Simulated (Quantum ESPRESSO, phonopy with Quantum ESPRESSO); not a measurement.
**LiH (Fm-3m): linear response and finite displacements**

Aim: phonons of LiH (Fm-3m) by perturbation theory and by displaced supercells.

Program: Quantum ESPRESSO 7.5. Level of theory: DFT PBE, scalar-relativistic, plane waves, GBRV ultrasoft pseudopotentials. Results are calculated unless marked as measured.

The database entry behind the starting cell differs from later determinations by our own check (the deuteride, about 0.2 % short), so it need not match the best structure at ambient conditions.

## 1. The starting structure

Symmetry: Fm-3m, No. 225, cubic system. Conventional cell: a = 4.074 Å, b = 4.074 Å, c = 4.074 Å, α = 90.00°, β = 90.00°, γ = 90.00°. Nearest to Li lie 6 H at 2.04 Å. H has 6 Li at 2.04 Å nearest. Farther neighbours are not listed.

Coordinates:

```cif
data_structure
_symmetry_space_group_name_H-M 'P 1'
_symmetry_Int_Tables_number 1
_cell_length_a 2.8804
_cell_length_b 2.8804
_cell_length_c 2.8804
_cell_angle_alpha 60.000
_cell_angle_beta 60.000
_cell_angle_gamma 60.000
_cell_volume 16.90
loop_
_atom_site_label
_atom_site_type_symbol
_atom_site_fract_x
_atom_site_fract_y
_atom_site_fract_z
_atom_site_occupancy
Li1 Li 0.00000 0.00000 0.00000 1
H2 H 0.50000 0.50000 0.50000 1
```

## 2. A first look

Before anything dear is run, a loose run with smearing shows whether this is a metal and how far the cell is from rest.

Contents of probe.in:

```
&CONTROL
  calculation = 'scf'
  prefix      = 'x'
  outdir      = './tmp'
  pseudo_dir  = './pseudo'
  tprnfor     = .true.
  tstress     = .true.
  verbosity   = 'high'
/
&SYSTEM
  ibrav       = 2
  celldm(1)   = 7.69779937
  nat         = 2
  ntyp        = 2
  ecutwfc     = 45.0
  ecutrho     = 270.0
  occupations = 'smearing'
  smearing    = 'gaussian'
  degauss     = 0.01
/
&ELECTRONS
  conv_thr         = 1.0d-07
  mixing_beta      = 0.7
  electron_maxstep = 100
/
ATOMIC_SPECIES
 Li      6.9400  Li.upf
 H       1.0080  H.upf
ATOMIC_POSITIONS crystal
 Li     0.000000000   0.000000000   0.000000000
 H      0.500000000   0.500000000   0.500000000
K_POINTS automatic
 8 8 8 0 0 0
```

Started as:

```console
> OMP_NUM_THREADS=1 mpirun -n 2 pw.x -nk 2 -in probe.in > probe.out
```

The log of the run:

```text
[banners, grids, parts of the stress and lines that vanish by symmetry left out]
Program PWSCF v.7.5
     bravais-lattice index     =            2
     lattice parameter (alat)  =       7.6978  a.u.
[...]
kinetic-energy cutoff     =      45.0000  Ry
     charge density cutoff     =     270.0000  Ry
     scf convergence threshold =      1.0E-07
[...]
Exchange-correlation=  SLA  PW   PBX  PBC
                           (   1   4   3   4   0   0   0)
[...]
48 Sym. Ops., with inversion, found
[...]
(     0          1          0      )
                  (     0          0          1      )
[...]
(  0.0000000  1.0000000  0.0000000 )
                  (  0.0000000  0.0000000  1.0000000 )
[...]
(     1          0         -1      )
                  (     0          0         -1      )
[...]
(  0.0000000 -1.0000000  0.0000000 )
[...]
(     0          1         -1      )
                  (     0          1          0      )
[...]
( -1.0000000  0.0000000  0.0000000 )
                  (  0.0000000  1.0000000  0.0000000 )
[...]
number of k points=    29  Gaussian smearing, width (Ry)=  0.0100
[...]
End of self-consistent calculation
[...]
the Fermi energy is     1.6024 ev
!    total energy              =     -15.69944834 Ry
[...]
convergence has been achieved in   5 iterations
[...]
atom    1 type  1   force =     0.00000000    0.00000000    0.00000000
     atom    2 type  2   force =     0.00000000    0.00000000    0.00000000
[...]
Total force =     0.000000     Total SCF correction =     0.000000
[...]
total   stress  (Ry/bohr**3)                   (kbar)     P=      -15.63
[...]
XML data file, charge density, pseudopotentials, collected wavefunctions

   JOB DONE.
```

Wall time 1.7 s (2 MPI ranks of Intel Xeon Platinum 8375C at 2.90GHz (Ice Lake), shared host).

Numbers from this step:

- volume per atom: 8.449 Å³
- pressure: -1.563 GPa
- gap on the k-mesh: 3.018 eV

A gap of 3.0 eV opens on this mesh, so the crystal is taken as an insulator; the start stands at -1.6 GPa.

## 3. Relaxation

The relaxation runs at a cutoff a fifth above that of the response, since stress converges more slowly with the basis than frequencies do. Forces and stress are brought to rest with tight thresholds.

Contents of relax.in:

```
&CONTROL
  calculation   = 'vc-relax'
  prefix        = 'x'
  outdir        = './tmp'
  pseudo_dir    = './pseudo'
  tprnfor       = .true.
  tstress       = .true.
  forc_conv_thr = 2.0d-05
  etot_conv_thr = 1.0d-07
  nstep         = 40
/
&SYSTEM
  ibrav       = 2
  celldm(1)   = 7.69779937
  nat         = 2
  ntyp        = 2
  ecutwfc     = 54
  ecutrho     = 324.0
  occupations = 'fixed'
  nbnd        = 4
/
&ELECTRONS
  conv_thr         = 1.0d-11
  mixing_beta      = 0.7
  electron_maxstep = 100
/
&IONS
/
&CELL
  press_conv_thr = 0.2
/
ATOMIC_SPECIES
 Li      6.9400  Li.upf
 H       1.0080  H.upf
ATOMIC_POSITIONS crystal
 Li     0.000000000   0.000000000   0.000000000
 H      0.500000000   0.500000000   0.500000000
K_POINTS automatic
 8 8 8 0 0 0
```

Started as:

```console
> OMP_NUM_THREADS=1 mpirun -n 2 pw.x -nk 2 -in relax.in > relax.out
```

The log of the run:

```text
[banners, grids, parts of the stress and lines that vanish by symmetry left out]
[banner, memory and clock lines left out]
Program PWSCF v.7.5

[...]
kinetic-energy cutoff     =      54.0000  Ry
     charge density cutoff     =     324.0000  Ry
     scf convergence threshold =      1.0E-11
[...]
energy convergence thresh.=      1.0E-07
     force convergence thresh. =      2.0E-05
     press convergence thresh. =      2.0E-01
     Exchange-correlation=  SLA  PW   PBX  PBC
                           (   1   4   3   4   0   0   0)
[...]
48 Sym. Ops., with inversion, found
[...]
number of k points=    29
[...]
End of self-consistent calculation
[...]
highest occupied, lowest unoccupied level (ev):     0.3852    3.4035
!    total energy              =     -15.69945607 Ry
[...]
convergence has been achieved in  10 iterations
[...]
atom    1 type  1   force =     0.00000000    0.00000000    0.00000000
     atom    2 type  2   force =     0.00000000    0.00000000    0.00000000
     Total force =     0.000000     Total SCF correction =     0.000000
[...]
total   stress  (Ry/bohr**3)                   (kbar)     P=      -16.43
[...]
number of bfgs steps    =   0
[...]
CELL_PARAMETERS (alat=  7.69779937)
[...]
ATOMIC_POSITIONS (crystal)
Li               0.0000000000        0.0000000000        0.0000000000
H                0.5000000000        0.5000000000        0.5000000000
[...]
New effective cutoffs (rho, wfc):  324.27   54.30
[...]
End of self-consistent calculation
[...]
highest occupied, lowest unoccupied level (ev):     0.4271    3.4398
!    total energy              =     -15.69955412 Ry
[...]
convergence has been achieved in   4 iterations
[...]
atom    1 type  1   force =    -0.00000000   -0.00000000   -0.00000000
     atom    2 type  2   force =     0.00000000    0.00000000    0.00000000
     Total force =     0.000000     Total SCF correction =     0.000000
[...]
total   stress  (Ry/bohr**3)                   (kbar)     P=      -13.83
[...]
number of bfgs steps    =   1
[...]
WARNING: bfgs curvature condition failed, Theta= 0.956
[...]
CELL_PARAMETERS (alat=  7.69779937)
[...]
ATOMIC_POSITIONS (crystal)
Li              -0.0000000000       -0.0000000000        0.0000000000
H                0.5000000000        0.5000000000        0.5000000000
[...]
New effective cutoffs (rho, wfc):  327.01   54.76
[...]
End of self-consistent calculation
[...]
highest occupied, lowest unoccupied level (ev):     0.4907    3.4950
!    total energy              =     -15.69966803 Ry
[...]
convergence has been achieved in   6 iterations
[...]
atom    1 type  1   force =    -0.00000000   -0.00000000    0.00000000
     atom    2 type  2   force =     0.00000000    0.00000000    0.00000000
     Total force =     0.000000     Total SCF correction =     0.000000
[...]
total   stress  (Ry/bohr**3)                   (kbar)     P=       -9.75
[...]
number of bfgs steps    =   2
[...]
CELL_PARAMETERS (alat=  7.69779937)
[...]
ATOMIC_POSITIONS (crystal)
[...]
New effective cutoffs (rho, wfc):  331.18   55.46
[...]
End of self-consistent calculation
[...]
highest occupied, lowest unoccupied level (ev):     0.5884    3.5792
!    total energy              =     -15.69976189 Ry
[...]
convergence has been achieved in   6 iterations
[...]
atom    1 type  1   force =     0.00000000   -0.00000000    0.00000000
     atom    2 type  2   force =     0.00000000    0.00000000    0.00000000
     Total force =     0.000000     Total SCF correction =     0.000000
[...]
total   stress  (Ry/bohr**3)                   (kbar)     P=       -3.27
[...]
number of bfgs steps    =   3
[...]
CELL_PARAMETERS (alat=  7.69779937)
[...]
ATOMIC_POSITIONS (crystal)
[...]
New effective cutoffs (rho, wfc):  333.28   55.81
[...]
End of self-consistent calculation
[...]
highest occupied, lowest unoccupied level (ev):     0.6377    3.6216
!    total energy              =     -15.69977305 Ry
[...]
convergence has been achieved in   6 iterations
[...]
atom    1 type  1   force =     0.00000000    0.00000000    0.00000000
     atom    2 type  2   force =    -0.00000000   -0.00000000    0.00000000
     Total force =     0.000000     Total SCF correction =     0.000000
[...]
total   stress  (Ry/bohr**3)                   (kbar)     P=        0.11
[...]
number of bfgs steps    =   4
[...]
CELL_PARAMETERS (alat=  7.69779937)
[...]
ATOMIC_POSITIONS (crystal)
[...]
New effective cutoffs (rho, wfc):  333.21   55.80
[...]
End of self-consistent calculation
[...]
highest occupied, lowest unoccupied level (ev):     0.6360    3.6202
!    total energy              =     -15.69977307 Ry
[...]
convergence has been achieved in   3 iterations
[...]
atom    1 type  1   force =    -0.00000000   -0.00000000   -0.00000000
     atom    2 type  2   force =    -0.00000000    0.00000000   -0.00000000
     Total force =     0.000000     Total SCF correction =     0.000000
[...]
total   stress  (Ry/bohr**3)                   (kbar)     P=       -0.00
[...]
bfgs converged in   6 scf cycles and   5 bfgs steps
[...]
End of BFGS Geometry Optimization
     Final enthalpy           =     -15.6997730652 Ry
     File ./tmp/x.bfgs deleted, as requested
[...]
CELL_PARAMETERS (alat=  7.69779937)
[...]
ATOMIC_POSITIONS (crystal)
Li              -0.0000000000        0.0000000000       -0.0000000000
H                0.5000000000        0.5000000000        0.5000000000
[...]
Final scf calculation at the relaxed structure.
[...]
kinetic-energy cutoff     =      54.0000  Ry
     charge density cutoff     =     324.0000  Ry
     scf convergence threshold =      1.0E-13
[...]
press convergence thresh. =      2.0E-01
     Exchange-correlation=  SLA  PW   PBX  PBC
                           (   1   4   3   4   0   0   0)
[...]
48 Sym. Ops., with inversion, found
[...]
number of k points=    29
[...]
End of self-consistent calculation
[...]
highest occupied, lowest unoccupied level (ev):     0.6360    3.6202
!    total energy              =     -15.69977285 Ry
[...]
convergence has been achieved in  10 iterations
[...]
atom    1 type  1   force =    -0.00000000   -0.00000000    0.00000000
     atom    2 type  2   force =    -0.00000000    0.00000000   -0.00000000
     Total force =     0.000000     Total SCF correction =     0.000000
[...]
total   stress  (Ry/bohr**3)                   (kbar)     P=       -0.00
[...]
XML data file, charge density, pseudopotentials, collected wavefunctions
```

Wall time 4.4 s (2 MPI ranks).

Relaxation path:

| step | energy less that of the first step (eV) | largest force (eV/Å) | pressure (GPa) | volume (Å³) |
| --- | --- | --- | --- | --- |
| 1 | 0.0000 | 0.0000 | -1.64 | 16.90 |
| 2 | -0.0013 | 0.0000 | -1.38 | 16.76 |
| 3 | -0.0029 | 0.0000 | -0.97 | 16.55 |
| 4 | -0.0042 | 0.0000 | -0.33 | 16.23 |
| 5 | -0.0043 | 0.0000 | 0.01 | 16.08 |
| 6 | -0.0043 | 0.0000 | 0.00 | 16.09 |
| 7 | -0.0043 | 0.0000 | 0.00 | 16.09 |

| conventional cell, symmetrised | before | after | change |
| --- | --- | --- | --- |
| a (Å) | 4.074 | 4.007 | -1.6 % |
| b (Å) | 4.074 | 4.007 | -1.6 % |
| c (Å) | 4.074 | 4.007 | -1.6 % |
| volume (Å³/atom) | 8.45 | 8.04 | -4.8 % |

Final coordinates:

```xyz
2
Lattice="-2.0036 0.0000 2.0036 0.0000 2.0036 2.0036 -2.0036 2.0036 0.0000" Properties=species:S:1:pos:R:3 pbc="T T T"
Li    0.0000    0.0000    0.0000
H    -2.0036    2.0036    2.0036
```

The last row of the table of steps is pw.x's closing run on a basis chosen anew for the final cell, so its energy can jump.

This step gave:

| Item | Value |
| --- | --- |
| volume per atom | 8.043 Å³ |
| pressure | 0 GPa |
| gap on the k-mesh | 2.984 eV |

The volume changes by -4.8 % from the cell with which this run began.

## 4. Ground state

The response is built on this ground state, so it is converged far tighter than an energy would need. With a gap, occupations are fixed, which also allows the response to an electric field.

Contents of scf.in:

```
&CONTROL
  calculation = 'scf'
  prefix      = 'x'
  outdir      = './tmp'
  pseudo_dir  = './pseudo'
  tprnfor     = .true.
  tstress     = .true.
/
&SYSTEM
  ibrav       = 2
  celldm(1)   = 7.57254349
  nat         = 2
  ntyp        = 2
  ecutwfc     = 45.0
  ecutrho     = 270.0
  occupations = 'fixed'
  nbnd        = 4
/
&ELECTRONS
  conv_thr         = 1.0d-12
  mixing_beta      = 0.7
  electron_maxstep = 100
/
ATOMIC_SPECIES
 Li      6.9400  Li.upf
 H       1.0080  H.upf
ATOMIC_POSITIONS crystal
 Li     0.000000000   0.000000000   0.000000000
 H      0.500000000   0.500000000   0.500000000
K_POINTS automatic
 8 8 8 0 0 0
```

Started as:

```console
> OMP_NUM_THREADS=1 mpirun -n 2 pw.x -nk 2 -in scf.in > scf.out
```

The log of the run:

```text
[banners, grids, parts of the stress and lines that vanish by symmetry left out]
[banner, memory and clock lines left out]
Program PWSCF v.7.5

[...]
kinetic-energy cutoff     =      45.0000  Ry
     charge density cutoff     =     270.0000  Ry
     scf convergence threshold =      1.0E-12
[...]
Exchange-correlation=  SLA  PW   PBX  PBC
                           (   1   4   3   4   0   0   0)
[...]
48 Sym. Ops., with inversion, found
[...]
number of k points=    29
[...]
End of self-consistent calculation
[...]
highest occupied, lowest unoccupied level (ev):     0.6361    3.6202
!    total energy              =     -15.69976513 Ry
[...]
convergence has been achieved in   9 iterations
[...]
atom    1 type  1   force =     0.00000000    0.00000000   -0.00000000
     atom    2 type  2   force =     0.00000000    0.00000000    0.00000000
     Total force =     0.000000     Total SCF correction =     0.000000
[...]
total   stress  (Ry/bohr**3)                   (kbar)     P=       -0.04
[...]
XML data file, charge density, pseudopotentials, collected wavefunctions
```

Wall time 1.8 s (2 MPI ranks).

This step gave:

* pressure: -0.004 GPa

The cell stands at -0.004 GPa, close enough for phonons.

(Continued in part 2 of 4.)

[Host names and launcher messages were left out of these logs when they were recorded.]

[Logs are printed without paths, hosts, clocks, repeated set-up lines and the standing remarks that a program may print on its own settings, such as how far it seeks lower states.]

[Hosts, paths, dates, database ids (printed as entryN), source tags and the programs' standing remarks are cut or masked in the printed files.]
